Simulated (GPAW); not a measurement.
Consider Al2ZnSe4 (I-4).

```xyz
7
Lattice="-2.7515 2.7515 5.4500 2.7515 -2.7515 5.4500 2.7515 2.7515 -5.4500" Properties=species:S:1:pos:R:3 pbc="T T T"
Se    1.3758   -1.3207    4.0330
Se    1.3207    1.3758    6.8670
Se    1.3758    4.0722   -1.4170
Se    1.4308    1.3758    1.4170
Zn    0.0000    0.0000    0.0000
Al    0.0000    0.0000    5.4500
Al    0.0000    2.7515    2.7250
```

Absorber: atom 5, with 4 Se at 2.44 Å (tetrahedral, site symmetry -4). Method: GPAW, LDA, full core hole (charged cell), 7-atom cell with 5.5 Å between holes, 4×4×4 k points, dipole transitions, Gaussian full width 1.67 eV up to 4 eV, rising linearly to 3.5 eV at 25 eV.

Question: Predict the near-edge structure at the Zn K edge.

Main maxima up to 30 eV above the zero (height): 4.6 eV (2.13), 11.0 eV (1.03), 18.6 eV (0.91) and 27.8 eV (0.80). A K edge sees empty p states on the absorber. The total-energy difference plus the lowest empty eigenvalue puts the zero at 9672.50 eV. One term is added: -30.82 eV, since the hole is spin-paired here and a spin-polarised one costs that much less in the free atom (computed apart). The photon energy is then 9641.68 eV. The tabulated edge of the element is 9659 eV. The functional and the charged cell's background leave an error in such absolute values: in the free atom LDA prices this hole 19.1 eV below PBE (computed apart), and PBE is itself good to a few eV.

The Zn K spectrum (energy from the lowest empty level; intensity scaled to a mean of 1 over the first 20 eV; polarised curves are means over the symmetry-equivalent atoms):

```
E (eV)  isotropic  ε ⊥ c  ε ∥ c
  -2.0       0.00   0.00   0.00
  -1.4       0.00   0.00   0.00
  -0.8       0.00   0.00   0.01
  -0.2       0.03   0.02   0.06
   0.4       0.13   0.09   0.21
   1.0       0.33   0.26   0.47
   1.6       0.63   0.55   0.80
   2.2       0.90   0.83   1.05
   2.8       1.11   1.09   1.16
   3.4       1.43   1.49   1.31
   4.0       1.88   2.04   1.57
   4.6       2.13   2.31   1.76
   5.2       1.88   1.98   1.68
   5.8       1.40   1.40   1.39
   6.4       1.07   1.02   1.17
   7.0       0.96   0.87   1.15
   7.6       0.91   0.79   1.15
   8.2       0.86   0.74   1.09
   8.8       0.86   0.78   1.01
   9.4       0.92   0.89   0.97
  10.0       0.99   1.00   0.97
  10.6       1.03   1.06   0.97
  11.2       1.03   1.07   0.96
  11.8       1.02   1.06   0.93
  12.4       1.00   1.05   0.91
  13.0       0.99   1.03   0.90
  13.6       0.98   1.01   0.92
  14.2       0.94   0.96   0.92
  14.8       0.89   0.89   0.88
  15.4       0.82   0.82   0.83
  16.0       0.78   0.78   0.77
  16.6       0.78   0.79   0.76
  17.2       0.82   0.83   0.80
  17.8       0.88   0.88   0.87
  18.4       0.91   0.90   0.92
  19.0       0.90   0.88   0.93
  19.6       0.86   0.84   0.90
  20.2       0.83   0.82   0.86
  20.8       0.82   0.81   0.84
  21.4       0.82   0.82   0.84
  22.0       0.83   0.82   0.84
  22.6       0.82   0.81   0.83
  23.2       0.79   0.79   0.80
  23.8       0.76   0.76   0.76
  24.4       0.73   0.74   0.73
  25.0       0.73   0.74   0.71
  25.6       0.74   0.75   0.72
  26.2       0.76   0.77   0.74
  26.8       0.78   0.79   0.76
  27.4       0.79   0.80   0.78
  28.0       0.79   0.79   0.80
  28.6       0.79   0.78   0.79
  29.2       0.77   0.76   0.79
  29.8       0.76   0.75   0.78
  30.4       0.75   0.74   0.78
  31.0       0.75   0.73   0.78
  31.6       0.74   0.72   0.79
```

The script folds with a Gaussian, whereas the core hole's own line is a Lorentzian, so the onset is too steep and the first peak too high. The holes are only 5.5 Å apart, so the shape is probably not converged with cell size; no larger cell was run here. The mesh is coarse (0.32 Å⁻¹ between points), so small maxima may be mesh ripples. The structure is a published determination, not relaxed.

Wall times of the underlying runs (GPAW, LDA, Al2ZnSe4, 7 atoms, cutoff 430 eV), all on 2 MPI ranks of Arm Neoverse V1, shared host:

| run | k-mesh | spectrum's k-mesh | empty bands | core hole | wall time |
| --- | --- | --- | --- | --- | --- |
| SCF | 5×5×5 | – | – | – | 44 s |
| core-level spectrum | 4×4×4 | 4×4×4 | 101 | FCH | 2.3 min |

[Banner, clock and machine lines of the logs are left out without a mark of their own.]

[Logs are printed without paths, hosts, clocks, repeated set-up lines and the standing remarks that a program may print on its own settings, such as how far it seeks lower states.]

[Hosts, paths, dates, database ids (printed as entryN), source tags and the programs' standing remarks are cut or masked in the printed files.]

[Lists of maxima count a maximum above −3 eV only where it reaches 4 % of the highest in the window and stands out from its surroundings by 2 % of it (1.5 % where it reaches 55 %); shoulders and weaker maxima are passed over, and of the rest the first, up to two pre-edge ones and the few strongest are named.]
